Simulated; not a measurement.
**B_O (−2) in a 72-atom cell of SiO2 (P3_121)**

How does the lattice of SiO2 (P3_121) respond to B_O at charge −2, and which states lie at the filling edge? The model is a cell of 72 host atoms with 1 O taken out and 1 B put in.

Main program and level: unnamed code; plane-wave PAW DFT, r2SCAN; relaxation and single points of a defect supercell at fixed charge in a uniform background.

## (1) The structure

The cell holds 72 atoms: 24 Si, 47 O and 1 B. Cell: a = 9.842 Å, b = 9.842 Å, c = 10.833 Å, α = 90.0°, β = 90.0°, γ = 120.0°. It derives from SiO2 (space group P3_121). Nearest the centre at fractional (0.293, 0.428, 0.559): B14 at 0.00 Å, Si10 at 1.61 Å, Si30 at 1.62 Å, O16 at 2.62 Å, O34 at 2.62 Å, O9 at 2.62 Å, O35 at 2.64 Å, O4 at 2.65 Å. The cell carries charge −2.

Screening for the image-charge correction: ε∞ = (2.49, 2.49, 2.52), ε0 = (4.64, 4.64, 4.86), computed on the host (DFPT, PBEsol, on the r2SCAN cell), and a cell off the functional's own equilibrium shifts the ionic part.

The cell's shortest repeat is 9.8 Å.

The total moment is held at 1 μB.

## (2) Relaxation, r2SCAN

Each atom starts 0.05 Å or so off its site in a random direction. Forces are taken at one point at (¼, ¼, ¼). The cell holds 2 electrons more than the neutral one, with a uniform background that keeps it neutral on the whole. The electron count is odd, so at least one spin is unpaired; this run locks the moment at 1 μB.

Contents of qm2_M1.relax/input.yaml:

```yaml
crystal:
  lattice:
    - [9.84220413, 0.0, 0.0]
    - [-4.92110207, 8.52359881, 0.0]
    - [0.0, 0.0, 10.83306953]
  atoms:
    - { symbol: Si, position: [0.26551436, 0.26551436, 0.0] }
    - { symbol: Si, position: [0.0, 0.23448564, 0.33333333] }
    - { symbol: Si, position: [0.23448564, 0.0, 0.16666667] }
    - { symbol: O, position: [0.13451903, 0.2066065, 0.39229212] }
    - { symbol: O, position: [0.2933935, 0.42791253, 0.05895878] }
    - { symbol: O, position: [0.07208747, 0.36548097, 0.22562545] }
    - { symbol: O, position: [0.2066065, 0.13451903, 0.10770788] }
    - { symbol: O, position: [0.36548097, 0.07208747, 0.27437455] }
    - { symbol: O, position: [0.42791253, 0.2933935, 0.44104122] }
    - { symbol: Si, position: [0.26551436, 0.26551436, 0.5] }
    - { symbol: Si, position: [0.0, 0.23448564, 0.83333333] }
    - { symbol: Si, position: [0.23448564, 0.0, 0.66666667] }
    - { symbol: O, position: [0.13451903, 0.2066065, 0.89229212] }
    - { symbol: B, position: [0.2933935, 0.42791253, 0.55895878] }
    - { symbol: O, position: [0.07208747, 0.36548097, 0.72562545] }
    - { symbol: O, position: [0.2066065, 0.13451903, 0.60770788] }
    - { symbol: O, position: [0.36548097, 0.07208747, 0.77437455] }
    - { symbol: O, position: [0.42791253, 0.2933935, 0.94104122] }
    - { symbol: Si, position: [0.26551436, 0.76551436, 0.0] }
    - { symbol: Si, position: [0.0, 0.73448564, 0.33333333] }
    - { symbol: Si, position: [0.23448564, 0.5, 0.16666667] }
    - { symbol: O, position: [0.13451903, 0.7066065, 0.39229212] }
    - { symbol: O, position: [0.2933935, 0.92791253, 0.05895878] }
    - { symbol: O, position: [0.07208747, 0.86548097, 0.22562545] }
    - { symbol: O, position: [0.2066065, 0.63451903, 0.10770788] }
    - { symbol: O, position: [0.36548097, 0.57208747, 0.27437455] }
    - { symbol: O, position: [0.42791253, 0.7933935, 0.44104122] }
    - { symbol: Si, position: [0.26551436, 0.76551436, 0.5] }
    - { symbol: Si, position: [0.0, 0.73448564, 0.83333333] }
    - { symbol: Si, position: [0.23448564, 0.5, 0.66666667] }
    - { symbol: O, position: [0.13451903, 0.7066065, 0.89229212] }
    - { symbol: O, position: [0.2933935, 0.92791253, 0.55895878] }
    - { symbol: O, position: [0.07208747, 0.86548097, 0.72562545] }
    - { symbol: O, position: [0.2066065, 0.63451903, 0.60770788] }
    - { symbol: O, position: [0.36548097, 0.57208747, 0.77437455] }
    - { symbol: O, position: [0.42791253, 0.7933935, 0.94104122] }
    - { symbol: Si, position: [0.76551436, 0.26551436, 0.0] }
    - { symbol: Si, position: [0.5, 0.23448564, 0.33333333] }
    - { symbol: Si, position: [0.73448564, 0.0, 0.16666667] }
    - { symbol: O, position: [0.63451903, 0.2066065, 0.39229212] }
    - { symbol: O, position: [0.7933935, 0.42791253, 0.05895878] }
    - { symbol: O, position: [0.57208747, 0.36548097, 0.22562545] }
    - { symbol: O, position: [0.7066065, 0.13451903, 0.10770788] }
    - { symbol: O, position: [0.86548097, 0.07208747, 0.27437455] }
    - { symbol: O, position: [0.92791253, 0.2933935, 0.44104122] }
    - { symbol: Si, position: [0.76551436, 0.26551436, 0.5] }
    - { symbol: Si, position: [0.5, 0.23448564, 0.83333333] }
    - { symbol: Si, position: [0.73448564, 0.0, 0.66666667] }
    - { symbol: O, position: [0.63451903, 0.2066065, 0.89229212] }
    - { symbol: O, position: [0.7933935, 0.42791253, 0.55895878] }
    - { symbol: O, position: [0.57208747, 0.36548097, 0.72562545] }
    - { symbol: O, position: [0.7066065, 0.13451903, 0.60770788] }
    - { symbol: O, position: [0.86548097, 0.07208747, 0.77437455] }
    - { symbol: O, position: [0.92791253, 0.2933935, 0.94104122] }
    - { symbol: Si, position: [0.76551436, 0.76551436, 0.0] }
    - { symbol: Si, position: [0.5, 0.73448564, 0.33333333] }
    - { symbol: Si, position: [0.73448564, 0.5, 0.16666667] }
    - { symbol: O, position: [0.63451903, 0.7066065, 0.39229212] }
    - { symbol: O, position: [0.7933935, 0.92791253, 0.05895878] }
    - { symbol: O, position: [0.57208747, 0.86548097, 0.22562545] }
    - { symbol: O, position: [0.7066065, 0.63451903, 0.10770788] }
    - { symbol: O, position: [0.86548097, 0.57208747, 0.27437455] }
    - { symbol: O, position: [0.92791253, 0.7933935, 0.44104122] }
    - { symbol: Si, position: [0.76551436, 0.76551436, 0.5] }
    - { symbol: Si, position: [0.5, 0.73448564, 0.83333333] }
    - { symbol: Si, position: [0.73448564, 0.5, 0.66666667] }
    - { symbol: O, position: [0.63451903, 0.7066065, 0.89229212] }
    - { symbol: O, position: [0.7933935, 0.92791253, 0.55895878] }
    - { symbol: O, position: [0.57208747, 0.86548097, 0.72562545] }
    - { symbol: O, position: [0.7066065, 0.63451903, 0.60770788] }
    - { symbol: O, position: [0.86548097, 0.57208747, 0.77437455] }
    - { symbol: O, position: [0.92791253, 0.7933935, 0.94104122] }
  host:
    repeats: [2, 2, 2]
    atoms:
      - { symbol: Si, position: [0.53102872, 0.53102872, 0.0] }
      - { symbol: Si, position: [0.0, 0.46897128, 0.66666667] }
      # ... 7 more atoms of the perfect host
total_charge: -2
basis:
  ecutwfc: 500
  xc_grid: 2
hamiltonian:
  xc: r2scan
  pseudopotentials: { kind: paw, paw: { folder: soft_1 } }
kpoints:
  mp_grid: { grid: [1, 1, 1], shift: [0.25, 0.25, 0.25] }
magnetization:
  spin_polarized: true
  initial_magnetization: 1
  spin_locking: { lock_magnetization: hard }
scf:
  occupations: { method: fixed }
  max_iter: 100
output:
  forces: true
  charged_corrections:
    epsilon: [2.49, 2.49, 2.52]
    static_epsilon: [4.64, 4.64, 4.86]
    defect_position: [0.293394, 0.427913, 0.558959]
relax:
  f_tol: 0.02
  max_steps: 80
  random_displacement: { amplitude: 0.05, seed: 6919 }
checkpoint:
  write: "../qm2_M1.relax.run"
  compress: false
  write_wavefunctions: true
  write_every: 100000
```

On the command line:

```
$ dft run input.yaml --threads 4 --pin off --max-ram 15073MiB --backend cpu --events-out ev --progress --plain --runs-dir out
```

Numbers of over 12 decimals in the logs are rounded to 6 here.

What it wrote:

```text
[... repeated set-up lines and file paths are left out, and long positions are rounded to six places ...]
Warning: This run holds its total moment fixed (magnetization.spin_locking.lock_magnetization: hard) and mixes its density by anderson or broyden (scf.mixing.algorithm, typed or taken by auto). [...]
Engine: dft, aarch64-unknown-linux-gnu
Pseudopotentials: kind: paw
Pseudopotential: Si, paw, valence charge 4, recommended cutoff 500 eV (meta_gga), soft_1/Si.paw
Pseudopotential: O, paw, valence charge 6, recommended cutoff 500 eV (meta_gga), soft_1/O.paw
Pseudopotential: B, paw, valence charge 3, recommended cutoff 500 eV (meta_gga), soft_1/B.paw
Functional definition: r2SCAN
  parameter k0 = 0.174
  parameter k1 = 0.065
  parameter a1 = 4.9479
  exchange = r2scan_x(k0 = k0, k1 = k1, a1 = a1)
  correlation = r2scan_c
Crystal: 72 atoms, lattice volume = 908.797 Å³
Basis set: ecut = 500 eV, 23025 PW (Γ), exchange–correlation on 144×144×160 points (8 copies of the dense FFT grid, shifted against one another)
Bands: 264, of which v1, the nominal top of the filled ones, is band 192 counted from 1 (191 counted from 0)
Symmetry: 1 space group operations
k-points: 1
Non-local potential: Si, projectors of the file, l = 0: 2, l = 1: 2, l = 2: 1
Non-local potential: O, projectors of the file, l = 0: 2, l = 1: 2, l = 2: 1
Non-local potential: B, projectors of the file, l = 0: 2, l = 1: 2, l = 2: 1
PAW form: soft (Blöchl's): semilocal exchange-correlation on the pseudo side does not see the compensation charge
PAW frozen core: Si, regenerated for the run's functional (the file was generated under x = pbe(κ = 0.804, μ = 0.219515), c = pbe(β = 0.066725))
PAW frozen core: O, regenerated for the run's functional (the file was generated under x = pbe(κ = 0.804, μ = 0.219515), c = pbe(β = 0.066725))
PAW frozen core: B, regenerated for the run's functional (the file was generated under x = pbe(κ = 0.804, μ = 0.219515), c = pbe(β = 0.066725))
PAW one-centre angular grid: Si, 302 points (default); XC on 160 Gauss nodes
PAW one-centre angular grid: O, 302 points (default); XC on 160 Gauss nodes
PAW one-centre angular grid: B, 302 points (default); XC on 223 of its mesh's 2233 points in the sphere
Initial density: superposition of atomic densities (chi_scale 0.1, normalization cell, long waves kept (reshape's long-wave potential 0.42 eV rms))
Starting moments: Σ|m| = 1 μB on 72 of 72 sites
Initial wavefunctions: pseudopotential atomic-orbital guess
Functional: x = r2scan, c = r2scan; τ floored in thin density (d = 2e-4 eV/Å³)
SCF iter   1: F=—  HF=-42317.793049 eV  |F-HF|=—  |Δ(HF+E_count)|=         —  Δρ=6.20e-2 (↑6.20e-2 ↓6.09e-2)  dr2=1.56e2  dr2_τ=3.97e0  dr2_m=2.05e-1  M=1.000 μB ∫|m|=1.044 μB  β_m=1.20  ethr=3.10e-3  ⟨swp⟩=5.0  Hψ=1880  notcnv=0  defer=136
preconditioner: auto → Resta (q_TF=auto, 2.362 Å⁻¹)  ε∞=2.6  [insulator: Δε(μ)=0.093 eV  Ē_g=18.916 eV  n_scr=212 (ndim 8)  ℏωp=24.1 eV  f_vac=0.003  ε∞_Penn≈2.6]
spin=Collinear: Resta preconditioning applied to the charge; magnetization (m = ρ↑ − ρ↓) channel mixes plain (no charge-response kernel on spin).
SCF iter   2: F=—  HF=-42289.137616 eV  |F-HF|=—  |Δ(HF+E_count)|=    2.87e1  Δρ=3.27e-2 (↑3.21e-2 ↓3.27e-2)  dr2=4.86e1  dr2_τ=3.60e-1  dr2_m=2.19e-2  M=1.000 μB ∫|m|=1.226 μB  β_m=1.20  ethr=3.10e-3  ⟨swp⟩=4.0  Hψ=952  notcnv=0  defer=139  κ⁻¹=1.0e0(r=1)
SCF iter   3: F=—  HF=-42282.292044 eV  |F-HF|=—  |Δ(HF+E_count)|=    6.85e0  Δρ=1.59e-2 (↑1.57e-2 ↓1.59e-2)  dr2=5.81e0  dr2_τ=9.17e-2  dr2_m=3.28e-2  M=1.000 μB ∫|m|=1.371 μB  β_m=1.20  ethr=3.10e-3  ⟨swp⟩=3.5  Hψ=924  notcnv=0  defer=139  κ⁻¹=6.1e-2(r=2)
SCF iter   4: F=—  HF=-42282.630459 eV  |F-HF|=—  |Δ(HF+E_count)|=   3.38e-1  Δρ=9.77e-3 (↑9.43e-3 ↓9.77e-3)  dr2=1.59e0  dr2_τ=3.27e-2  dr2_m=6.56e-3  M=1.000 μB ∫|m|=1.303 μB  β_m=1.20  ethr=1.52e-3  ⟨swp⟩=3.0  Hψ=563  notcnv=0  defer=140  κ⁻¹=2.2e-2(r=3)
SCF iter   5: F=—  HF=-42282.728382 eV  |F-HF|=—  |Δ(HF+E_count)|=   9.79e-2  Δρ=6.20e-3 (↑6.02e-3 ↓6.20e-3)  dr2=7.99e-1  dr2_τ=1.43e-2  dr2_m=1.88e-3  M=1.000 μB ∫|m|=1.298 μB  β_m=1.20  ethr=4.15e-4  ⟨swp⟩=2.0  Hψ=555  notcnv=0  defer=141  κ⁻¹=4.4e-3(r=4)
SCF iter   6: F=—  HF=-42282.944916 eV  |F-HF|=—  |Δ(HF+E_count)|=   2.17e-1  Δρ=2.82e-3 (↑1.60e-3 ↓2.82e-3)  dr2=5.07e-1  dr2_τ=1.34e-3  dr2_m=7.01e-3  M=1.000 μB ∫|m|=1.648 μB  β_m=1.20  ethr=2.09e-4  ⟨swp⟩=3.0  Hψ=690  notcnv=0  defer=141  κ⁻¹=1.2e-3(r=5)
SCF iter   7: F=—  HF=-42282.914455 eV  |F-HF|=—  |Δ(HF+E_count)|=   3.05e-2  Δρ=1.25e-3 (↑8.74e-4 ↓1.25e-3)  dr2=4.08e-2  dr2_τ=2.74e-4  dr2_m=8.58e-4  M=1.000 μB ∫|m|=1.489 μB  β_m=1.20  ethr=1.32e-4  ⟨swp⟩=2.0  Hψ=555  notcnv=0  defer=141  κ⁻¹=1.5e-4(r=6)
SCF iter   8: F=—  HF=-42282.922421 eV  |F-HF|=—  |Δ(HF+E_count)|=   7.97e-3  Δρ=1.28e-3 (↑6.92e-4 ↓1.28e-3)  dr2=5.73e-2  dr2_τ=2.24e-4  dr2_m=1.25e-3  M=1.000 μB ∫|m|=1.403 μB  β_m=1.20  ethr=1.07e-5  ⟨swp⟩=3.0  Hψ=494  notcnv=0  defer=141  κ⁻¹=1.1e-5(r=7)
SCF iter   9: F=—  HF=-42282.929658 eV  |F-HF|=—  |Δ(HF+E_count)|=   7.24e-3  Δρ=7.10e-4 (↑4.70e-4 ↓7.10e-4)  dr2=3.02e-2  dr2_τ=5.66e-5  dr2_m=2.74e-4  M=1.000 μB ∫|m|=1.281 μB  β_m=1.20  ethr=1.07e-5  ⟨swp⟩=3.5  Hψ=662  notcnv=0  defer=141  κ⁻¹=5.7e-6(r=8)
[...]
relax step  17: F+E_penalty+E_count = -42291.61242182 eV  Δ(F+E_penalty+E_count) = -2.520e-4 eV  max|allowed force component| = 6.891e-3 eV/Å  Δτ_max = 0.0061 Å  (7 SCF iters, accepted)
NSCF: frozen V_eff on 1 k-points
the band table was solved once a step of the walk had ended and its energy, with any forces and stress, was formed, with the checks that follow a solve (2929 applications of the Hamiltonian). They found nothing against the state; [...]
iter 1 solved again at ethr=9.63e-12 eV; its pass at ethr=3.10e-3 eV (dr2=3.69e-8 eV) is discarded
SCF iter   1: F=—  HF=-42291.612422 eV  |F-HF|=—  |Δ(HF+E_count)|=         —  Δρ=1.37e-6 (↑1.36e-6 ↓1.37e-6)  dr2=3.69e-8  dr2_τ=1.12e-9  dr2_m=2.03e-10  M=1.000 μB ∫|m|=1.109 μB  β_m=1.20  ethr=9.63e-12  ⟨swp⟩=1.0  Hψ=1468  notcnv=0
SCF iter   2: F=-42291.612422 eV  HF=-42291.612422 eV  |F-HF|=2.91e-8  |Δ(HF+E_count)|=   2.34e-8  Δρ=1.01e-6 (↑1.01e-6 ↓1.01e-6)  dr2=2.26e-8  dr2_τ=5.66e-10  dr2_m=7.12e-12  M=1.000 μB ∫|m|=1.109 μB  ethr=9.63e-12  ⟨swp⟩=3.0  Hψ=925  notcnv=0
SCF 18 converged in 2 iterations: F = -42291.612422 eV  dr2 = 2.26e-8
NSCF: frozen V_eff on 1 k-points
the band table was solved once a step of the walk had ended and its energy, with any forces and stress, was formed, with the checks that follow a solve (1852 applications of the Hamiltonian). They found nothing against the state; [...]
SCF converged after 2 iterations
Stability not checked: this state was not tested for a lower state beside it, because the mixer in use, unlike msr1, does not test its closes by its own steps (another_mixer; see scf.mixing.algorithm and scf.lower_state_search)
Magnetization: 1.0000 μB (192.0000 up, 191.0000 down)
Absolute magnetization: 1.1113 μB (∫|ρ↑−ρ↓|, with the PAW one-centre terms)
Spin contamination: 0.0061 ħ² per cell (⟨S²⟩ above its minimum at these occupations)
Per-site moments (μB) at R_I (Å): [(1.241947946987127e-5, 0.661321), (-0.00017819, 0.658978), (1.226627879071432e-5, 0.660352), [... 69 left out ...]
Free energy (F): -42291.612422 eV
Harris-Foulkes:  -42291.612422 eV  (|F-HF|=2.91e-8)
Internal energy: -42291.612422 eV  (E = F + TS)
E sigma→0 (E₀):  -42291.612422 eV
Fermi energy:    5.552314 (↑ 5.552314, ↓ 4.496872) eV
--- Per-component energies (eV) ---
  E_band       = -1868.569732
  E_kinetic    = 9301.709289
  E_local      = -23065.346214  (includes V_loc(G=0)·N_el)
  E_nonlocal   = 2954.918278
  E_hartree    = 8485.126949
  E_xc         = -4701.395305
  E_vxc        = -6188.007354  (∫ρ·V_xc dr)
  E_paw        = -20319.054755  (= ΣΔE_a)
  E_vpaw       = -2227.185340  (= ΣTr[D̂ρ^β])
  E_aug_tail   = 0.013295  (compensation charges beyond the density's cutoff)
  E_vtau       = 385.074754  (kinetic-family band-sum trace: ∫τ·v_τ [+ j·A + Jᵃ·Aᵃ] dr)
  E_ewald      = -14944.229889
  E_core_change = -3.354069  (= ΣΔE_core)
  E_smearing   = -0.000000  (= −TS)
  E_closure    = 0.000000  (closes the sum)
  E_deformation_potential = -23.782624  (in the stress; not in F)
  Σ components = -42291.612422   (vs F -42291.612422, Δ=0.00e0)
--- Forces (eV/Å), atoms counted from 1 ---
  atom   1  Si     0.00163747     0.00017137    -0.00101357
  atom   2  Si    -0.00048207     0.00143308     0.00420015
  [... 1 atom left out ...]
  atom   4  O     -0.00082484    -0.00132859    -0.00102049
  [... 4 atoms left out ...]
  atom   9  O     -0.00012546     0.00069641    -0.00316132
  atom  10  Si     0.00232767    -0.00636884    -0.00296963
  [... 3 atoms left out ...]
  atom  14  B      0.00416369     0.00629958     0.00421494
  atom  15  O     -0.00060182    -0.00056397     0.00136157
  atom  16  O     -0.00290107     0.00686880    -0.00026280
  [... 9 atoms left out ...]
  atom  26  O      0.00019143     0.00056380     0.00452218
  [... 3 atoms left out ...]
  atom  30  Si     0.00155369     0.00026225    -0.00421450
  [... 3 atoms left out ...]
  atom  34  O     -0.00390519     0.00248826     0.00014891
  atom  35  O      0.00090974    -0.00160618     0.00018091
  [... 37 atoms left out ...]
  max |Σ_I F_I| component: 2.01e-3 eV/Å
--- Charged-cell corrections in eV (Makov–Payne, q = -2.000 e, ε = [4.640, 4.640, 4.860]) ---
  F (periodic)     = -42291.612422  (uncorrected; the corrections below are reported, never added to it)
  E_corr1          = +1.791898  (monopole, q²α_M/2ε̄L, of the cell on which ε is isotropic)
  F Makov-Payne    = -42289.820524  (F + E_corr1; no measured alignment; for a localised charge, not one spread in a band: unchecked)
  no potential alignment in this run, which stands beside a crystal: run the host's input off dft write-host-input, and read the two finished runs by dft place-levels (neither reads a slab, a wire or a sheet, whose cell leaves a vacuum)
--- Band table (eV) ---
  k-point 0 ↑: bands = ["-18.3530", "-18.2549", "-18.1763", "-18.0880", [... 256 left out ...] "14.8997", "14.9559", "14.9772", "15.0146"]
  k-point 0 ↓: bands = ["-18.3516", "-18.2539", "-18.1753", "-18.0867", [... 256 left out ...] "14.9125", "14.9686", "14.9967", "15.0292"]
--- Relaxed structure (17 steps of the walk, 17 accepted, 0 SCFs on fresh bases) ---
  F+E_penalty+E_count = -42291.61242182 eV   max|allowed force component| = 6.891e-3 eV/Å
  atoms:
    - { symbol: Si, position: [0.264952, 0.268014, -0.003361] }
    - { symbol: Si, position: [-0.000478, 0.222048, 0.327254] }
    [... 1 atom left out ...]
    - { symbol: O, position: [0.131756, 0.185590, 0.380928] }
    [... 4 atoms left out ...]
    - { symbol: O, position: [0.422523, 0.258345, 0.440631] }
    - { symbol: Si, position: [0.267158, 0.263284, 0.490803] }
    [... 3 atoms left out ...]
    - { symbol: B, position: [0.326287, 0.471835, 0.530273] }
    - { symbol: O, position: [0.071029, 0.371007, 0.722368] }
    - { symbol: O, position: [0.198469, 0.135509, 0.606575] }
    [... 9 atoms left out ...]
    - { symbol: O, position: [0.368158, 0.559885, 0.272553] }
    [... 3 atoms left out ...]
    - { symbol: Si, position: [0.235591, 0.515699, 0.666573] }
    [... 3 atoms left out ...]
    - { symbol: O, position: [0.195265, 0.655263, 0.628614] }
    - { symbol: O, position: [0.352137, 0.577520, 0.788856] }
    [... 37 atoms left out ...]
```

It took 11 min on 4 threads of Arm Neoverse V1, shared host; peak memory 3.6 GiB.

Relaxation path:

```tsv
step	energy less that of the first step (eV)	largest force component (eV/Å)
1	0.0000	8.0229
2	-4.0702	4.2967
3	-6.5391	1.6328
4	-7.2837	1.0890
5	-7.5422	0.7312
6	-7.7457	1.2206
7	-7.9887	0.9460
8	-8.1675	0.8004
9	-8.2986	0.4957
10	-8.4090	0.2602
11	-8.4943	0.4175
12	-8.5164	0.6878
13	-8.5699	0.3406
14	-8.6487	0.2056
15	-8.6810	0.0767
16	-8.6834	0.0349
17	-8.6836	0.0069
```

The atoms that moved most (Å, from the sites as typed, ahead of the random displacement, the mean shift of all atoms taken out):

```tsv
atom	dx	dy	dz	length
Si56	-0.118	-0.864	0.823	1.199
B14	0.106	0.376	-0.302	0.494
O34	-0.216	0.178	0.235	0.366
O9	0.117	-0.297	0.004	0.320
O60	-0.158	-0.044	-0.239	0.290
O35	-0.160	0.048	0.166	0.235
O4	0.074	-0.178	-0.114	0.224
O8	0.140	-0.017	-0.153	0.208
```

The largest force component ends at 0.0069 eV/Å, within the tolerance of 0.02 eV/Å. The energy fell by 8.68 eV, counted from the randomly displaced start.

Neighbours of B14 at the end:

```tsv
atom	distance (Å)
Si10	1.882
Si30	1.884
Si56	1.928
O9	2.871
O27	2.884
O26	2.891
O34	2.896
O35	2.954
O4	2.971
O16	3.010
```

Among the bonds that opened: Si56–O60 1.62 to 2.95 Å.

Among the atoms that came to bonding distance: Si56–B14 1.93 Å (from 3.62).

[end of part 1 of 2]

[Logs are printed without paths, hosts, clocks, repeated set-up lines and the standing remarks that a program may print on its own settings, such as how far it seeks lower states.]

[Hosts, paths, dates, database ids (printed as entryN), source tags and the programs' standing remarks are cut or masked in the printed files.]

[A defect's name tells the site on which it was built; relaxed atoms can leave that site.]

[For some hosts the program warned that the k-mesh of the response run may be too coarse for force constants and the static dielectric constant; such warnings are not shown here.]
